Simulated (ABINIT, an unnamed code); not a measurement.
## TlSe (I4/mcm): bands and cutoff in G0W0 with ABINIT

Wanted: a converged G0W0 gap of TlSe (I4/mcm), or an estimate of the limit.

Method: LDA and many-body steps on it, plane waves, in ABINIT 10.8.3.

## (1) The starting structure

Symmetry: I4/mcm, No. 140, tetragonal system. Conventional cell: a = 8.020 Å, b = 8.020 Å, c = 6.971 Å, α = 90.00°, β = 90.00°, γ = 90.00°. Nearest to Tl lie 8 Se at 3.43 Å and 2 Tl at 3.49 Å. Nearest to Tl lie 4 Se at 2.67 Å. Nearest to Se lie 6 Tl at 2.67 to 3.43 Å. Farther neighbours and most contacts between anions are not listed.

Coordinates:

```cif
data_structure
_symmetry_space_group_name_H-M 'P 1'
_symmetry_Int_Tables_number 1
_cell_length_a 6.6565
_cell_length_b 6.6565
_cell_length_c 6.6565
_cell_angle_alpha 105.913
_cell_angle_beta 105.913
_cell_angle_gamma 116.849
_cell_volume 224.19
loop_
_atom_site_label
_atom_site_type_symbol
_atom_site_fract_x
_atom_site_fract_y
_atom_site_fract_z
_atom_site_occupancy
Tl1 Tl 0.25000 0.25000 0.00000 1
Tl2 Tl 0.75000 0.75000 0.00000 1
Tl3 Tl 0.75000 0.25000 0.50000 1
Tl4 Tl 0.25000 0.75000 0.50000 1
Se5 Se 0.67840 0.17840 0.85680 1
Se6 Se 0.17840 0.32160 0.50000 1
Se7 Se 0.32160 0.82160 0.14320 1
Se8 Se 0.82160 0.67840 0.50000 1
```

The cell and positions come from the Crystallography Open Database and are kept as given unless a step says otherwise. Spin-orbit coupling is left out unless a step names it.

## (2) Empty states on the mesh, 2×2×2 mesh, 492 bands

This step: ABINIT 10.8.3; DFT, LDA, plane waves, norm-conserving pseudopotentials.

The sums over transitions need many empty states on a uniform mesh; this step solves for them.

run.abi

```
acell 3*1.0 Angstrom
rprim 
  -4.010000000000 4.010000000000 3.485500000000
  4.010000000000 -4.010000000000 3.485500000000
  4.010000000000 4.010000000000 -3.485500000000
ntypat 2
znucl 81 34
natom 8
typat 1 1 1 1 2 2 2 2
xred 
  0.250000000000 0.250000000000 0.000000000000
  0.750000000000 0.750000000000 0.000000000000
  0.750000000000 0.250000000000 0.500000000000
  0.250000000000 0.750000000000 0.500000000000
  0.678400000000 0.178400000000 0.856800000000
  0.178400000000 0.321600000000 0.500000000000
  0.321600000000 0.821600000000 0.143200000000
  0.821600000000 0.678400000000 0.500000000000
pp_dirpath "pseudos"
pseudos "Tl.upf, Se.upf"
ecut 48
ngkpt 2 2 2
nshiftk 1
shiftk 0 0 0
kptopt 1
chksymbreak 0
iscf -2
irdden 1
istwfk *1
nband 492
nbdbuf 44
tolwfr 1e-09
nstep 60
prtvol 0
indata_prefix "in"
outdata_prefix "out"
tmpdata_prefix "tmp"
```

On the command line:

```console
OMP_NUM_THREADS=4 mpirun -n 4 abinit run.abi > log
```

Numbers of over 12 decimals in the logs are rounded to 6 here.

The program printed:

```text
.Version 10.8.3 of ABINIT. v10.8.2 released Aug 2026.

 Symmetries : space group I4/m c m (#140); Bravais tI (body-center tetrag.)
[... echo of the input left out ...]
== DATASET  1 ==================================================================
-   mpi_nproc: 4, omp_nthreads: 4 (-1 if OMP is not activated)

--- !DatasetInfo
iteration_state: {dtset: 1, }
dimensions: {natom: 8, nkpt: 4, mband: 492, nsppol: 1, nspinor: 1, nspden: 1, mpw: 24073, }
cutoff_energies: {ecut:  48.0, pawecutdg:  -1.0, }
[...]
3.00447    3.02755    3.03327    3.04742    3.04752    3.05262    3.05275    3.05819
   3.06171    3.06225    3.06781    3.06971    3.07484    3.07762    3.08472    3.08674
   3.09738    3.10266    3.10514    3.11290
 prteigrs : prtvol=0 or 1, do not print more k-points.

== END DATASET(S) ==============================================================
================================================================================

 -outvars: echo values of variables after computation  --------
            nband         492
             nkpt           4
          spgroup         140
 [... the other variables as echoed above ...]

 Calculation completed.
```

Run time: 5.8 min. Hardware: 4 MPI ranks of Arm Neoverse V2, shared host; peak memory 1.4 GiB; 57 min of CPU time.

Numbers from this step:

```yaml
gap: 0.4476 eV
k_of_the_valence_top: 0.5, 0.5, 0.5
k_of_the_conduction_bottom: 0.5, 0.5, 0.5
least_direct_gap: 0.4476 eV
k_points_computed: 4
lowest_point_of_the_top_converged_band_above_the_valence_top: 70.4897 eV
```

On this mesh the gap is 0.448 eV.

The density comes from a self-consistent run that is not shown.

## (3) Screening, 2×2×2 mesh, 134 bands, screening to 76.2 eV

The RPA dielectric matrix is built and inverted for each q.

This step: RPA screening on LDA, plane waves, norm-conserving pseudopotentials.

Changes to run.abi since step 2:

```diff
@@ -26,10 +26,11 @@
 chksymbreak 0
-iscf -2
-irdden 1
 istwfk *1
-nband 492
-nbdbuf 44
-tolwfr 1e-09
-nstep 60
-prtvol 0
+occopt 1
+irdwfk 1
+optdriver 3
+nband 134
+ecuteps 2.8
+inclvkb 2
+awtr 1
+symchi 1
 indata_prefix "in"
```

On the command line:

```console
OMP_NUM_THREADS=1 mpirun -n 16 abinit run.abi > log
```

The program printed:

```text
.Version 10.8.3 of ABINIT. v10.8.2 released Aug 2026.

 Symmetries : space group I4/m c m (#140); Bravais tI (body-center tetrag.)
[... echo of the input left out ...]
== DATASET  1 ==================================================================
-   mpi_nproc: 16, omp_nthreads: 1 (-1 if OMP is not activated)

--- !DatasetInfo
iteration_state: {dtset: 1, }
dimensions: {natom: 8, nkpt: 4, mband: 134, nsppol: 1, nspinor: 1, nspden: 1, mpw: 24073, }
cutoff_energies: {ecut:  48.0, pawecutdg:  -1.0, }
electrons: {nelect:   1.80000000E+02, charge:   0.00000000E+00, occopt:   1.00000000E+00, tsmear:   1.00000000E-02, }

 SCREENING: Calculation of the susceptibility and dielectric matrices

 Based on a program developped by R.W. Godby, V. Olevano, G. Onida, and L. Reining.
 Incorporated in ABINIT by V. Olevano, G.-M. Rignanese, and M. Torrent.
.Using double precision arithmetic ; gwpc =  8

[... cell and pseudopotentials left out ...]
--------------------------------------------------------------------------------

 ==== K-mesh for the wavefunctions ====
 Number of points in the irreducible wedge :     4
[... list of points left out ...]
 Together with 16 symmetry operations and time-reversal symmetry
 yields     8 points in the full Brillouin Zone.

 ==== Q-mesh for the screening function ====
 Number of points in the irreducible wedge :     4
[... list of points left out ...]
 Together with 16 symmetry operations and time-reversal symmetry
 yields     8 points in the full Brillouin Zone.

 setmesh: FFT mesh size selected  =    48x   48x   48
          total number of points  =       110592

 vcoul_init : cutoff-mode = AUXILIARY_FUNCTION
 q-points for optical limit:   1
     1)      0.000010    0.000020    0.000030

- screening: taking advantage of time-reversal symmetry
- Maximum band index for partially occupied states nbvw = 90
- Remaining bands to be divided among processors   nbcw = 44
- Number of bands treated by each node ~2

 Number of electrons calculated from density =  180.0000; Expected =  180.0000
 average of density, n =  0.118977
 r_s =    1.2613
 omega_plasma =   33.2726 [eV]

 calculating chi0 at frequencies [eV] :
  1    0.000000E+00    0.000000E+00
  2    0.000000E+00    3.327259E+01

--------------------------------------------------------------------------------
  q-point number  1        q = ( 0.000000, 0.000000, 0.000000) [r.l.u.]
--------------------------------------------------------------------------------
[... chi0 elements left out ...]
 For q-point:  0.000010 0.000020 0.000030
  dielectric constant =  10.9713
  dielectric constant without local fields =  12.7867

  Average fulfillment of the sum rule on Im[epsilon] for q-point    1 :     15.36  [%]
[... wings left out ...]
  q-point number  2        q = ( 0.500000, 0.000000, 0.000000) [r.l.u.]
--------------------------------------------------------------------------------
[... chi0 elements left out ...]
  Average fulfillment of the sum rule on Im[epsilon] for q-point    2 :     18.77  [%]

 [... 2 further q-points ...]
```

It took 41 s on 16 MPI ranks; peak memory 16 GiB; 11 min of CPU time.

This step gave:

```
ε∞ with local fields, on this mesh, along the program's q direction : 10.97
the same without local fields                                       : 12.79
plasma frequency                                                    : 33.27 eV
plane waves in the screening matrix                                 : 349
```

Local fields lower ε∞ by 14 %. On a Γ-centred mesh this coarse the value itself is usually too large, while a short band sum pulls it down.

## (4) 134 bands, 76.2 eV

The self-energy is evaluated for the states that the input lists, and the levels follow from it, in one-shot runs by the linearised quasiparticle equation.

This step: G0W0 on LDA, plane waves, norm-conserving pseudopotentials.

Changes to run.abi since step 3:

```diff
@@ -29,8 +29,17 @@
 irdwfk 1
-optdriver 3
+optdriver 4
 nband 134
+gwcalctyp 0
+ecutsigx 48
+symsigma 1
+nkptgw 2
+kptgw 
+  0.5000000000 0.5000000000 0.5000000000
+  0.0000000000 0.0000000000 0.0000000000
+bdgw 
+  89 92
+  89 92
 ecuteps 2.8
-inclvkb 2
-awtr 1
-symchi 1
+irdscr 1
+ppmodel 1
 indata_prefix "in"
```

The program printed:

```text
.Version 10.8.3 of ABINIT. v10.8.2 released Aug 2026.

 Symmetries : space group I4/m c m (#140); Bravais tI (body-center tetrag.)
[... echo of the input left out ...]
== DATASET  1 ==================================================================
-   mpi_nproc: 16, omp_nthreads: 1 (-1 if OMP is not activated)

--- !DatasetInfo
iteration_state: {dtset: 1, }
dimensions: {natom: 8, nkpt: 4, mband: 134, nsppol: 1, nspinor: 1, nspden: 1, mpw: 24073, }
cutoff_energies: {ecut:  48.0, pawecutdg:  -1.0, }
electrons: {nelect:   1.80000000E+02, charge:   0.00000000E+00, occopt:   1.00000000E+00, tsmear:   1.00000000E-02, }

 SIGMA: Calculation of the GW corrections

 Based on a program developped by R.W. Godby, V. Olevano, G. Onida, and L. Reining.
 Incorporated in ABINIT by V. Olevano, G.-M. Rignanese, and M. Torrent.
.Using double precision arithmetic ; gwpc =  8

[... cell and pseudopotentials left out ...]
--------------------------------------------------------------------------------

 ==== K-mesh for the wavefunctions ====
 Number of points in the irreducible wedge :     4
[... list of points left out ...]
 Together with 16 symmetry operations and time-reversal symmetry
 yields     8 points in the full Brillouin Zone.

 ==== Q-mesh for screening function ====
 Number of points in the irreducible wedge :     4
[... list of points left out ...]
 Together with 16 symmetry operations and time-reversal symmetry
 yields     8 points in the full Brillouin Zone.

 vcoul_init : cutoff-mode = AUXILIARY_FUNCTION
 q-points for optical limit:   1
     1)      0.000010    0.000020    0.000030
 setmesh: FFT mesh size selected  =    72x   72x   72
          total number of points  =       373248

 Number of electrons calculated from density =  180.0000; Expected =  180.0000
 average of density, n =  0.118977
 r_s =    1.2613
 omega_plasma =   33.2726 [eV]

 === KS Band Gaps ===
  >>>> For spin  1
   Minimum direct gap =   0.4476 [eV], located at k-point      :   0.5000  0.5000  0.5000
   Fundamental gap    =   0.4476 [eV], Top of valence bands at :   0.5000  0.5000  0.5000
                                       Bottom of conduction at :   0.5000  0.5000  0.5000
 SIGMA fundamental parameters:
 PLASMON POLE MODEL  1
 number of plane-waves for SigmaX                24073
 number of plane-waves for SigmaC and W            349
 number of plane-waves for wavefunctions         24073
 number of bands                                   134
 number of independent spin polarizations            1
 number of spinorial components                      1
 number of k-points in IBZ                           4
 number of q-points in IBZ                           4
 number of symmetry operations                      16
 number of k-points in BZ                            8
 number of q-points in BZ                            8
 number of frequencies for dSigma/dE                 9
 frequency step for dSigma/dE [eV]                0.25
 number of omega for Sigma on real axis              0
 max omega for Sigma on real axis  [eV]           0.00
 zcut for avoiding poles [eV]                     0.10

 EPSILON^-1 parameters (SCR file):
 dimension of the eps^-1 matrix on file            349
 dimension of the eps^-1 matrix used               349
 number of plane-waves for wavefunctions         24073
 number of bands                                   134
 number of q-points in IBZ                           4
 number of frequencies                               2
 number of real frequencies                          1
 number of imag frequencies                          1

 matrix elements of self-energy operator (all in [eV])

 Perturbative Calculation

--- !SelfEnergy_ee
iteration_state: {dtset: 1, }
kpoint     : [   0.500,    0.500,    0.500, ]
spin       : 1
KS_gap     :    0.448
QP_gap     :    0.716
Delta_QP_KS:    0.269
data: !SigmaeeData |
     Band     E0 <VxcDFT>   SigX SigC(E0)      Z dSigC/dE  Sig(E)    E-E0       E
       89   5.364 -14.204 -16.189   3.122   0.779  -0.284 -13.319   0.885   6.249
       90   6.393 -14.987 -15.973   2.402   0.797  -0.255 -13.859   1.128   7.521
       91   6.841 -10.718  -6.866  -2.155   0.823  -0.215  -9.321   1.397   8.237
       92   7.595 -14.750 -10.675  -1.670   0.806  -0.241 -12.813   1.937   9.533

--- !SelfEnergy_ee
iteration_state: {dtset: 1, }
kpoint     : [   0.000,    0.000,    0.000, ]
spin       : 1
KS_gap     :    1.943
QP_gap     :    2.835
Delta_QP_KS:    0.892
data: !SigmaeeData |
     Band     E0 <VxcDFT>   SigX SigC(E0)      Z dSigC/dE  Sig(E)    E-E0       E
       89   5.140 -14.744 -15.834   2.400   0.789  -0.268 -13.711   1.033   6.173
       90   5.407 -14.367 -16.266   3.016   0.781  -0.280 -13.495   0.872   6.279
       91   7.350 -14.219 -10.446  -1.582   0.805  -0.242 -12.455   1.764   9.114
       92   8.023 -15.212 -10.948  -1.733   0.799  -0.252 -13.190   2.022  10.045

== END DATASET(S) ==============================================================
================================================================================

 -outvars: echo values of variables after computation  --------
           etotal      0.0000000000E+00
            nband         134
             nkpt           4
          spgroup         140
 [... the other variables as echoed above ...]

 Calculation completed.
```

Elapsed: 7.4 s, on 16 MPI ranks; peak memory 4.9 GiB; 1.9 min of CPU time.

Numbers from this step:

```
G0W0 gap on the points computed              : 0.7160 eV
starting gap on the mesh                     : 0.4476 eV
k of the valence top                         : 0.5, 0.5, 0.5
k of the conduction bottom                   : 0.5, 0.5, 0.5
Z at the valence top                         : 0.797
Z at the conduction bottom                   : 0.823
least direct G0W0 gap on the computed points : 0.7160 eV
```

The gap on the mesh goes from 0.45 eV to 0.72 eV, a correction of +0.27 eV.

## (5) Screening, 2×2×2 mesh, 236 bands, screening to 141.5 eV

This step: RPA screening on LDA, plane waves, norm-conserving pseudopotentials.

Changes to run.abi since step 4:

```diff
@@ -29,17 +29,8 @@
 irdwfk 1
-optdriver 4
-nband 134
-gwcalctyp 0
-ecutsigx 48
-symsigma 1
-nkptgw 2
-kptgw 
-  0.5000000000 0.5000000000 0.5000000000
-  0.0000000000 0.0000000000 0.0000000000
-bdgw 
-  89 92
-  89 92
-ecuteps 2.8
-irdscr 1
-ppmodel 1
+optdriver 3
+nband 236
+ecuteps 5.2
+inclvkb 2
+awtr 1
+symchi 1
 indata_prefix "in"
```

The program printed:

```text
.Version 10.8.3 of ABINIT. v10.8.2 released Aug 2026.

 Symmetries : space group I4/m c m (#140); Bravais tI (body-center tetrag.)
[... echo of the input left out ...]
== DATASET  1 ==================================================================
-   mpi_nproc: 16, omp_nthreads: 1 (-1 if OMP is not activated)

--- !DatasetInfo
iteration_state: {dtset: 1, }
dimensions: {natom: 8, nkpt: 4, mband: 236, nsppol: 1, nspinor: 1, nspden: 1, mpw: 24073, }
cutoff_energies: {ecut:  48.0, pawecutdg:  -1.0, }
electrons: {nelect:   1.80000000E+02, charge:   0.00000000E+00, occopt:   1.00000000E+00, tsmear:   1.00000000E-02, }

 SCREENING: Calculation of the susceptibility and dielectric matrices

 Based on a program developped by R.W. Godby, V. Olevano, G. Onida, and L. Reining.
 Incorporated in ABINIT by V. Olevano, G.-M. Rignanese, and M. Torrent.
.Using double precision arithmetic ; gwpc =  8

[... cell and pseudopotentials left out ...]
--------------------------------------------------------------------------------

 ==== K-mesh for the wavefunctions ====
 Number of points in the irreducible wedge :     4
[... list of points left out ...]
 Together with 16 symmetry operations and time-reversal symmetry
 yields     8 points in the full Brillouin Zone.

 ==== Q-mesh for the screening function ====
 Number of points in the irreducible wedge :     4
[... list of points left out ...]
 Together with 16 symmetry operations and time-reversal symmetry
 yields     8 points in the full Brillouin Zone.

 setmesh: FFT mesh size selected  =    54x   54x   54
          total number of points  =       157464

 vcoul_init : cutoff-mode = AUXILIARY_FUNCTION
 q-points for optical limit:   1
     1)      0.000010    0.000020    0.000030

- screening: taking advantage of time-reversal symmetry
- Maximum band index for partially occupied states nbvw = 90
- Remaining bands to be divided among processors   nbcw = 146
- Number of bands treated by each node ~9

 Number of electrons calculated from density =  180.0000; Expected =  180.0000
 average of density, n =  0.118977
 r_s =    1.2613
 omega_plasma =   33.2726 [eV]

 calculating chi0 at frequencies [eV] :
  1    0.000000E+00    0.000000E+00
  2    0.000000E+00    3.327259E+01

--------------------------------------------------------------------------------
  q-point number  1        q = ( 0.000000, 0.000000, 0.000000) [r.l.u.]
--------------------------------------------------------------------------------
[... chi0 elements left out ...]
 For q-point:  0.000010 0.000020 0.000030
  dielectric constant =  11.0630
  dielectric constant without local fields =  12.9697

  Average fulfillment of the sum rule on Im[epsilon] for q-point    1 :     34.97  [%]
[... wings left out ...]
  q-point number  2        q = ( 0.500000, 0.000000, 0.000000) [r.l.u.]
--------------------------------------------------------------------------------
[... chi0 elements left out ...]
  Average fulfillment of the sum rule on Im[epsilon] for q-point    2 :     38.34  [%]

 [... 2 further q-points ...]
```

The job ended after 2.6 min (16 MPI ranks; peak memory 23 GiB).

This step gave:

```yaml
eps_infinity_with_local_fields_on_this_mesh_along_the_program_s_q_direction: 11.06
the_same_without_local_fields: 12.97
plasma_frequency: 33.27 eV
plane_waves_in_the_screening_matrix: 855
```

[end of part 1 of 2]

[Paths, hosts, dates, memory and timing lines, banners, echoed tables and standing remarks are left out of the program output.]

[Logs are printed without paths, hosts, clocks, repeated set-up lines and the standing remarks that a program may print on its own settings, such as how far it seeks lower states.]

[Runs of the session that timed out or met a known fault of the program may be left out.]

[Hosts, paths, dates, database ids (printed as entryN), source tags and the programs' standing remarks are cut or masked in the printed files.]

[G0W0 gaps are taken among the corrected bands and points alone; a level outside them can change the order at an edge.]

[Where the unnamed code stands beside ABINIT at settings called matched, ABINIT's density can come from a denser mesh and the files from another edition; pairs whose starting gaps differed by over 0.03 eV were left out, so agreement reads better than it is.]
